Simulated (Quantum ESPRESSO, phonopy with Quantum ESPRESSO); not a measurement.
# Grüneisen parameters and expansion of CaS (Fm-3m)

Which modes of CaS drive its thermal expansion?

Experimental results on record:
- heat capacity C_P per formula unit 47.4 J/mol/K near room temperature (given in “High-Throughput Prediction of Finite-Temperature Properties using the Quasi-Harmonic Approximation”, 2016, arXiv:1603.06924)

Calculated with Quantum ESPRESSO 7.5; DFT LDA, scalar-relativistic, plane waves, PseudoDojo norm-conserving pseudopotentials.

Report form: the programs' logs are mostly left out.

The database entry behind the starting cell differs from later determinations by our own check (0.1 to 0.3 % short, probably kX units), so it need not match the best structure at ambient conditions.

### Step 1. Set-up

Symmetry: Fm-3m, No. 225, cubic system. The conventional cell has a = 5.686 Å, b = 5.686 Å, c = 5.686 Å, α = 90.00°, β = 90.00°, γ = 90.00°. Nearest to Ca lie 6 S at 2.84 Å. Nearest to S lie 6 Ca at 2.84 Å. Farther neighbours and most contacts between anions are not listed.

### Step 2. A first coarse run

A cheap single point shows whether the cell is a metal or an insulator and how far it is from rest; that sets the k-mesh and the occupations of what follows.

Contents of probe.in:

```
&control
   calculation = 'scf'
   prefix = 'x'
   outdir = './tmp'
   pseudo_dir = './pseudo'
   tprnfor = .true.
   tstress = .true.
   verbosity = 'high'
/
&system
   ibrav = 0
   nat = 2
   ntyp = 2
   ecutwfc = 72.0
   occupations = 'smearing'
   smearing = 'gaussian'
   degauss = 0.01
/
&electrons
   conv_thr = 1.0d-07
   mixing_beta = 0.7
   electron_maxstep = 100
/
ATOMIC_SPECIES
 Ca     40.0780  Ca.upf
 S      32.0600  S.upf
CELL_PARAMETERS angstrom
     0.000000000    2.843000000    2.843000000
     2.843000000    0.000000000    2.843000000
     2.843000000    2.843000000    0.000000000
ATOMIC_POSITIONS crystal
 Ca     0.000000000   0.000000000   0.000000000
 S      0.500000000   0.500000000   0.500000000
K_POINTS automatic
 6 6 6 0 0 0
```

Command:

```bash
$ OMP_NUM_THREADS=1 mpirun -n 8 pw.x -nk 8 -in probe.in > probe.out
```

Elapsed: 2.7 s, on 8 MPI ranks of Arm Neoverse V1, shared host; 21 s of CPU time.

Numbers from this step:

```yaml
volume_per_atom: 22.98 Å³
pressure: -3.899 GPa
gap_on_the_k_mesh: 2.140 eV
```

The start is under -3.9 GPa at this level and looks like an insulator or semiconductor on this mesh.

### Step 3. Finding the static equilibrium

The vibrations must be taken about the equilibrium of this functional, not about the starting cell, so the structure is relaxed.

Contents of relax.in:

```
&control
   calculation = 'vc-relax'
   prefix = 'x'
   outdir = './tmp'
   pseudo_dir = './pseudo'
   tprnfor = .true.
   tstress = .true.
   forc_conv_thr = 2.0d-05
   etot_conv_thr = 1.0d-07
   nstep = 40
/
&system
   ibrav = 0
   nat = 2
   ntyp = 2
   ecutwfc = 72.0
   occupations = 'fixed'
   nbnd = 10
/
&electrons
   conv_thr = 1.0d-11
   mixing_beta = 0.7
   electron_maxstep = 100
/
&ions
/
&cell
   press_conv_thr = 0.1
/
ATOMIC_SPECIES
 Ca     40.0780  Ca.upf
 S      32.0600  S.upf
CELL_PARAMETERS angstrom
     0.000000000    2.843000000    2.843000000
     2.843000000    0.000000000    2.843000000
     2.843000000    2.843000000    0.000000000
ATOMIC_POSITIONS crystal
 Ca     0.000000000   0.000000000   0.000000000
 S      0.500000000   0.500000000   0.500000000
K_POINTS automatic
 8 8 8 0 0 0
```

Command:

```bash
$ OMP_NUM_THREADS=1 mpirun -n 8 pw.x -nk 8 -in relax.in > relax.out
```

It took 24 s on 8 MPI ranks; 3.1 min of CPU time.

Step by step:

```
step  energy less that of the first step (eV)  largest force (eV/Å)  volume (Å³)
   1                                   0.0000                0.0000        45.96
   2                                  -0.0191                0.0000        45.05
   3                                  -0.0355                0.0000        43.71
   4                                  -0.0378                0.0000        42.97
   5                                  -0.0378                0.0000        43.02
   6                                  -0.0378                0.0000        43.02
   7                                  -0.0377                0.0000        43.02
```

```
conventional cell, symmetrised  before  after  change
                         a (Å)   5.686  5.562  -2.2 %
                         b (Å)   5.686  5.562  -2.2 %
                         c (Å)   5.686  5.562  -2.2 %
              volume (Å³/atom)   22.98  21.51  -6.4 %
```

Final coordinates:

```cif
data_structure
_symmetry_space_group_name_H-M 'P 1'
_symmetry_Int_Tables_number 1
_cell_length_a 3.9331
_cell_length_b 3.9331
_cell_length_c 3.9331
_cell_angle_alpha 60.000
_cell_angle_beta 60.000
_cell_angle_gamma 60.000
_cell_volume 43.02
loop_
_atom_site_label
_atom_site_type_symbol
_atom_site_fract_x
_atom_site_fract_y
_atom_site_fract_z
_atom_site_occupancy
Ca1 Ca 0.00000 0.00000 0.00000 1
S2 S 0.50000 0.50000 0.50000 1
```

Numbers from this step:

- volume per atom: 21.51 Å³
- pressure: -0.004 GPa
- gap on the k-mesh: 1.973 eV

After the last step pw.x solved the final cell once more on a basis chosen for it, which moves the energy without moving the atoms.

### Step 4. Self-consistent run

A tight ground state at this cell gives the energy of this member; its pressure is the stress at this cutoff, which can carry an offset from the finite basis.

Contents of scf.in:

```
&control
   calculation = 'scf'
   prefix = 'x'
   outdir = './tmp'
   pseudo_dir = './pseudo'
   tprnfor = .true.
   tstress = .true.
/
&system
   ibrav = 0
   nat = 2
   ntyp = 2
   ecutwfc = 72.0
   occupations = 'fixed'
   nbnd = 10
/
&electrons
   conv_thr = 1.0d-12
   mixing_beta = 0.7
   electron_maxstep = 100
/
ATOMIC_SPECIES
 Ca     40.0780  Ca.upf
 S      32.0600  S.upf
CELL_PARAMETERS angstrom
     0.000000000    2.781110249    2.781110249
     2.781110249    0.000000000    2.781110249
     2.781110249    2.781110249    0.000000000
ATOMIC_POSITIONS crystal
 Ca     0.000000000   0.000000000   0.000000000
 S      0.500000000   0.500000000   0.500000000
K_POINTS automatic
 8 8 8 0 0 0
```

Command:

```bash
$ OMP_NUM_THREADS=1 mpirun -n 8 pw.x -nk 8 -in scf.in > scf.out
```

It took 5.9 s on 8 MPI ranks.

On a basis chosen for the relaxed cell the pressure is -0.004 GPa, small enough for phonons.

### Step 5. Zone-centre response

In a polar crystal the Born charges and ε∞ give the long-range dipole term that a finite supercell misses. They are those of this k-mesh and were not tested on a denser one; where the gap is small they converge slowly, and the LO modes with them.

Contents of ph.in:

```
phonons
&inputph
   prefix = 'x'
   outdir = './tmp'
   fildyn = 'x.dyn'
   tr2_ph = 1.0d-18
   epsil = .true.
/
0.000000000 0.000000000 0.000000000
```

scf.in is that of step 4.

Command:

```bash
$ OMP_NUM_THREADS=1 mpirun -n 8 ph.x -nk 8 -in ph.in > ph.out
```

Elapsed: 80 s, on 8 MPI ranks; 11 min of CPU time.

This step gave:

- Γ frequencies: 0.49, 0.49, 0.49, 242.6, 242.6, 242.6 cm⁻¹ (negative: imaginary)
- Γ symmetry: T_1u G_15 G_4- I, T_1u G_15 G_4- I, T_1u G_15 G_4- I, T_1u G_15 G_4- I, T_1u G_15 G_4- I, T_1u G_15 G_4- I

ε∞:

```
5.42 0.00 0.00
0.00 5.42 0.00
0.00 0.00 5.42
```

Born charge (rows field, columns displacement), before the sum rule (e), principal values of the symmetric part by kind of site:

```
atom  atoms with these values    low  middle   high   mean
 Ca1                        1   2.36    2.36   2.36   2.36
  S2                        1  -2.36   -2.36  -2.36  -2.36
```

In full for Ca1:

```
2.36 0.00 0.00
0.00 2.36 0.00
0.00 0.00 2.36
```

The Born charges sum to zero within 0.0038 e; the rest is removed before use. Acoustic frequencies in this log differ from zero by the error of the sum rule, which ph.x does not impose.

### Step 6. A displaced supercell

One atom (for the harmonic constants) or a pair of atoms (for the cubic ones) is moved by a few hundredths of an ångström; the forces on all atoms give a column of force constants. The threshold is tight because the forces are small.

System of this step: CaS. The structure is orthorhombic, space group Imm2 (No. 44). The conventional cell has a = 7.866 Å, b = 11.124 Å, c = 7.866 Å, α = 90.00°, β = 90.00°, γ = 90.00°. Ca has 6 S at 2.78 Å nearest. Nearest to Ca lie 6 S at 2.78 to 2.80 Å. Nearest to Ca lie 6 S at 2.77 to 2.78 Å. S has 6 Ca at 2.77 to 2.80 Å nearest. Nearest to S lie 6 Ca at 2.78 Å. Farther neighbours and most contacts between anions are not listed.

Contents of disp-00002.in:

```
&control
   calculation = 'scf'
   prefix = 'x'
   outdir = './tmp'
   pseudo_dir = './pseudo'
   tprnfor = .true.
   disk_io = 'none'
/
&system
   ibrav = 0
   nat = 16
   ntyp = 2
   ecutwfc = 72.0
   occupations = 'fixed'
   nbnd = 66
/
&electrons
   conv_thr = 1.0d-11
   mixing_beta = 0.7
   electron_maxstep = 100
/
ATOMIC_SPECIES
 Ca     40.0780  Ca.upf
 S      32.0600  S.upf
CELL_PARAMETERS angstrom
     0.000000000    5.562220498    5.562220498
     5.562220498    0.000000000    5.562220498
     5.562220498    5.562220498    0.000000000
ATOMIC_POSITIONS crystal
 Ca     0.000000000   0.000000000   0.000000000
 Ca     0.500000000   0.000000000   0.000000000
 Ca     0.000000000   0.500000000   0.000000000
 Ca     0.500000000   0.500000000   0.000000000
 Ca     0.000000000   0.000000000   0.500000000
 Ca     0.500000000   0.000000000   0.500000000
 Ca     0.000000000   0.500000000   0.500000000
 Ca     0.500000000   0.500000000   0.500000000
 S      0.252542534   0.250000000   0.250000000
 S      0.750000000   0.250000000   0.250000000
 S      0.250000000   0.750000000   0.250000000
 S      0.750000000   0.750000000   0.250000000
 S      0.250000000   0.250000000   0.750000000
 S      0.750000000   0.250000000   0.750000000
 S      0.250000000   0.750000000   0.750000000
 S      0.750000000   0.750000000   0.750000000
K_POINTS automatic
 3 3 3 0 0 0
```

Command:

```bash
$ OMP_NUM_THREADS=1 mpirun -n 4 pw.x -nk 4 -in disp-00002.in > disp-00002.out
```

Wall time 3.1 min (4 MPI ranks).

Numbers from this step:

```
gap on the k-mesh : 1.972 eV
```

Force by atom:

```
atom  x (eV/Å)  y (eV/Å)  z (eV/Å)   size
 Ca1     0.000     0.000     0.000  0.000
 Ca2     0.000     0.003     0.003  0.004
 Ca3     0.000     0.021     0.003  0.021
 Ca4     0.000     0.003     0.023  0.023
 Ca5     0.000     0.003     0.021  0.021
 Ca6     0.000     0.023     0.003  0.023
 Ca7     0.000     0.003     0.003  0.004
 Ca8     0.000     0.000     0.000  0.000
  S9     0.000    -0.082    -0.082  0.116
 S10     0.000     0.014     0.014  0.020
 S11     0.008    -0.001     0.006  0.010
 S12    -0.008     0.006    -0.001  0.010
 S13     0.008     0.006    -0.001  0.010
 S14    -0.008    -0.001     0.006  0.010
 S15     0.000    -0.003    -0.003  0.004
 S16     0.000     0.008     0.008  0.011
```

At this level the gap is 1.97 eV on the k-mesh of the self-consistent run, which can miss the band edges.

### Step 7. A displaced supercell

disp-00001.in, as its differences from disp-00002.in of step 6:

```diff
@@ -29,3 +29,3 @@
 ATOMIC_POSITIONS crystal
- Ca     0.000000000   0.000000000   0.000000000
+ Ca     0.002542534   0.000000000   0.000000000
  Ca     0.500000000   0.000000000   0.000000000
@@ -37,3 +37,3 @@
  Ca     0.500000000   0.500000000   0.500000000
- S      0.252542534   0.250000000   0.250000000
+ S      0.250000000   0.250000000   0.250000000
  S      0.750000000   0.250000000   0.250000000
```

Command:

```bash
$ OMP_NUM_THREADS=1 mpirun -n 4 pw.x -nk 4 -in disp-00001.in > disp-00001.out
```

The job ended after 3.7 min (4 MPI ranks).

### Step 8. Phonons, V/V0 1

This step: DFT LDA, scalar-relativistic, plane waves, PseudoDojo norm-conserving pseudopotentials (phonopy with Quantum ESPRESSO 4.10.0 / 7.5).

Run time: 3.7 min. Hardware: 8 threads.

Numbers from this step:

| Item | Value |
| --- | --- |
| point group | m-3m |
| highest frequency | 352.8 cm⁻¹ |
| Debye temperature from the second moment | 401 K |
| lowest frequency on the path | 0 cm⁻¹ |
| zero-point energy | 0.07728 eV/cell |
| Γ frequencies | 0, 0, 0, 242.1, 242.1, 242.1 cm⁻¹ (negative: imaginary) |

Phonopy, LO-TO term from ph.x's tensors. Phonon branches along the path, in cm⁻¹:

```
    point  branch 1  branch 2  branch 3  branch 4  branch 5  branch 6
        Γ         0         0         0       242       242       353
  halfway       100       100       192       251       251       289
        X       122       122       185       250       250       267
  halfway       126       143       182       246       251       267
        U       138       174       188       236       252       266
jump to K       138       174       188       236       252       266
  halfway       116       142       190       212       256       313
        Γ         0         0         0       242       242       353
  halfway       114       114       164       231       231       336
        L       173       173       209       209       272       285
  halfway       159       166       221       222       261       265
        W       161       161       197       216       263       263
  halfway       136       154       179       240       255       267
        X       122       122       185       250       250       267
```

Harmonic. Thermo, by row:

```
T (K)  F_vib (meV/atom)  S (J/mol-atom/K)  C_V (J/mol-atom/K)
    0             38.64                 0                   0
   50             38.51             1.133               3.558
  100             36.64             6.533               12.69
  150             31.61              12.8               17.96
  200              23.5             18.37                20.6
  250             12.71             23.14               22.02
  300             -0.36             27.23               22.86
  350            -15.42              30.8               23.38
  400            -32.21             33.94               23.73
  450            -50.54             36.76               23.98
  500            -70.26             39.29               24.16
  550            -91.22              41.6               24.29
  600            -113.3             43.72               24.39
  650            -136.5             45.67               24.47
  700            -160.7             47.49               24.54
  750            -185.7             49.19               24.59
  800            -211.6             50.77               24.63
  850            -238.3             52.27               24.66
  900            -265.8             53.68                24.7
  950            -293.9             55.01               24.72
 1000            -322.8             56.28               24.74
```

The modes has structure finer than the step of the table below, so its rows give means over 20 cm⁻¹, whole bins alone (the curve runs from -10 to 372 cm⁻¹). Peaks (cm⁻¹: height): Ca 165.6: 0.0366, 204.1: 0.0168, 252.2: 0.0243; S 136.7: 0.0110, 206.5: 0.0282, 252.2: 0.0386.

Phonopy on the run's constants, 17x17x17 mesh, Gaussian sigma 2.7 cm⁻¹. Table of modes by wavenumber; means over each step; values in 1/cm⁻¹/cell:

```
wavenumber (cm⁻¹)       Ca        S
                0   1.7e-5   1.3e-5
               20   1.0e-4   8.1e-5
               40   3.5e-4   2.8e-4
               60   8.2e-4   6.4e-4
               80  0.00187  0.00143
              100  0.00376  0.00276
              120   0.0102  0.00691
              140   0.0178   0.0101
              160   0.0291  0.00957
              180   0.0123  0.00488
              200   0.0107   0.0160
              220  0.00995   0.0215
              240   0.0182   0.0278
              260   0.0205   0.0337
              280  0.00624  0.00570
              300  0.00388  0.00389
              320  0.00257  0.00285
              340  0.00144  0.00171
              360   9.0e-5   1.1e-4
```

No LO-TO term. Modes at Γ, with each element's share of the kinetic energy:

```
mode  frequency (cm⁻¹)  symmetry  Ca %  S %
   1               0.0       T1u    56   44
   2               0.0       T1u    56   44
   3               0.0       T1u    56   44
   4             242.1       T1u    44   56
   5             242.1       T1u    44   56
   6             242.1       T1u    44   56
```

Displacements in mode 4 (242.1 cm⁻¹), the largest set to 1:
```
Ca1 -0.80  0.00  0.00
S2   1.00  0.00  0.00
```

No mode is imaginary beyond numerical noise along the path.

The time given is that of the 2 pw.x runs on displaced cells behind this step.

### Step 9. Self-consistent run, V/V0 1.015

This step: DFT LDA, scalar-relativistic, plane waves, PseudoDojo norm-conserving pseudopotentials (Quantum ESPRESSO 7.5).

System of this step: CaS. It takes space group Fm-3m (No. 225, cubic). The conventional cell has a = 5.590 Å, b = 5.590 Å, c = 5.590 Å, α = 90.00°, β = 90.00°, γ = 90.00°. Nearest to Ca lie 6 S at 2.79 Å. S has 6 Ca at 2.79 Å nearest. Farther neighbours and most contacts between anions are not listed.

Changes to scf.in since step 5:

```diff
@@ -25,5 +25,5 @@
 CELL_PARAMETERS angstrom
-     0.000000000    2.781110249    2.781110249
-     2.781110249    0.000000000    2.781110249
-     2.781110249    2.781110249    0.000000000
+     0.000000000    2.794946846    2.794946846
+     2.794946846    0.000000000    2.794946846
+     2.794946846    2.794946846    0.000000000
 ATOMIC_POSITIONS crystal
```

Command:

```bash
$ OMP_NUM_THREADS=1 mpirun -n 8 pw.x -nk 8 -in scf.in > scf.out
```

The job ended after 5.6 s (8 MPI ranks).

At this level the gap is 2.01 eV on the k-mesh of the self-consistent run, which can miss the band edges.

### Step 10. Born charges and dielectric tensor

ph.in is that of step 5.

scf.in is that of step 9.

Command:

```bash
$ OMP_NUM_THREADS=1 mpirun -n 8 ph.x -nk 8 -in ph.in > ph.out
```

Wall time 80 s (8 MPI ranks).

The Born charges sum to zero within 0.0036 e; the rest is removed before use. Acoustic frequencies in this log differ from zero by the error of the sum rule, which ph.x does not impose.

### Step 11. A displaced supercell

System of this step: CaS. Symmetry: Imm2, No. 44, orthorhombic system. Conventional cell: a = 7.905 Å, b = 11.180 Å, c = 7.905 Å, α = 90.00°, β = 90.00°, γ = 90.00°. Ca has 6 S at 2.78 to 2.81 Å nearest. Nearest to Ca lie 6 S at 2.79 Å. Ca has 6 S at 2.79 Å nearest. Nearest to S lie 6 Ca at 2.79 Å. Farther neighbours and most contacts between anions are not listed.

Changes to disp-00001.in since step 7:

```diff
@@ -25,7 +25,7 @@
 CELL_PARAMETERS angstrom
-     0.000000000    5.562220498    5.562220498
-     5.562220498    0.000000000    5.562220498
-     5.562220498    5.562220498    0.000000000
+     0.000000000    5.589893692    5.589893692
+     5.589893692    0.000000000    5.589893692
+     5.589893692    5.589893692    0.000000000
 ATOMIC_POSITIONS crystal
- Ca     0.002542534   0.000000000   0.000000000
+ Ca     0.002529947   0.000000000   0.000000000
  Ca     0.500000000   0.000000000   0.000000000
```

Command:

```bash
$ OMP_NUM_THREADS=1 mpirun -n 4 pw.x -nk 4 -in disp-00001.in > disp-00001.out
```

It took 3.9 min on 4 MPI ranks; 15 min of CPU time.

### Step 12. Phonons, V/V0 1.015

This step: DFT LDA, scalar-relativistic, plane waves, PseudoDojo norm-conserving pseudopotentials (phonopy with Quantum ESPRESSO 4.10.0 / 7.5).

The job ended after 3.9 min (8 threads).

Phonopy, LO-TO term from ph.x's tensors. Phonon branches along the path, in cm⁻¹:

```
    point  branch 1  branch 2  branch 3  branch 4  branch 5  branch 6
        Γ         0         0         0       235       235       347
  halfway       100       100       186       243       243       285
        X       122       122       184       242       242       258
  halfway       126       142       182       238       243       258
        U       136       174       186       228       245       258
jump to K       136       174       186       228       245       258
  halfway       116       137       185       206       248       308
        Γ         0         0         0       235       235       347
  halfway       111       111       161       224       224       331
        L       168       168       204       204       267       280
  halfway       156       163       216       217       255       258
        W       161       161       192       212       254       254
  halfway       136       152       179       233       246       258
        X       122       122       184       242       242       258
```

No mode is imaginary beyond numerical noise along the path. The highest zone-centre mode (no LO–TO term) moved by -3.1 % for a volume change of +1.5 %.

The time given is that of the 2 pw.x runs on displaced cells behind this step.

### Step 13. Self-consistent run, V/V0 0.985

This step: DFT LDA, scalar-relativistic, plane waves, PseudoDojo norm-conserving pseudopotentials (Quantum ESPRESSO 7.5).

System of this step: CaS. Symmetry: Fm-3m, No. 225, cubic system. The conventional cell has a = 5.534 Å, b = 5.534 Å, c = 5.534 Å, α = 90.00°, β = 90.00°, γ = 90.00°. Nearest to Ca lie 6 S at 2.77 Å. S has 6 Ca at 2.77 Å nearest. Farther neighbours and most contacts between anions are not listed.

Changes to scf.in since step 10:

```diff
@@ -25,5 +25,5 @@
 CELL_PARAMETERS angstrom
-     0.000000000    2.794946846    2.794946846
-     2.794946846    0.000000000    2.794946846
-     2.794946846    2.794946846    0.000000000
+     0.000000000    2.767134585    2.767134585
+     2.767134585    0.000000000    2.767134585
+     2.767134585    2.767134585    0.000000000
 ATOMIC_POSITIONS crystal
```

Command:

```bash
$ OMP_NUM_THREADS=1 mpirun -n 8 pw.x -nk 8 -in scf.in > scf.out
```

Elapsed: 3.8 s, on 8 MPI ranks.

The run ends at a pressure of 1.05 GPa.

(Part 1 of 3 ends here.)

[Logs are printed without paths, hosts, clocks, repeated set-up lines and the standing remarks that a program may print on its own settings, such as how far it seeks lower states.]

[Hosts, paths, dates, database ids (printed as entryN), source tags and the programs' standing remarks are cut or masked in the printed files.]

[A step with changed settings may run another functional than the one named; its input shows which.]

[Of the runs on displaced cells, only some may be shown.]
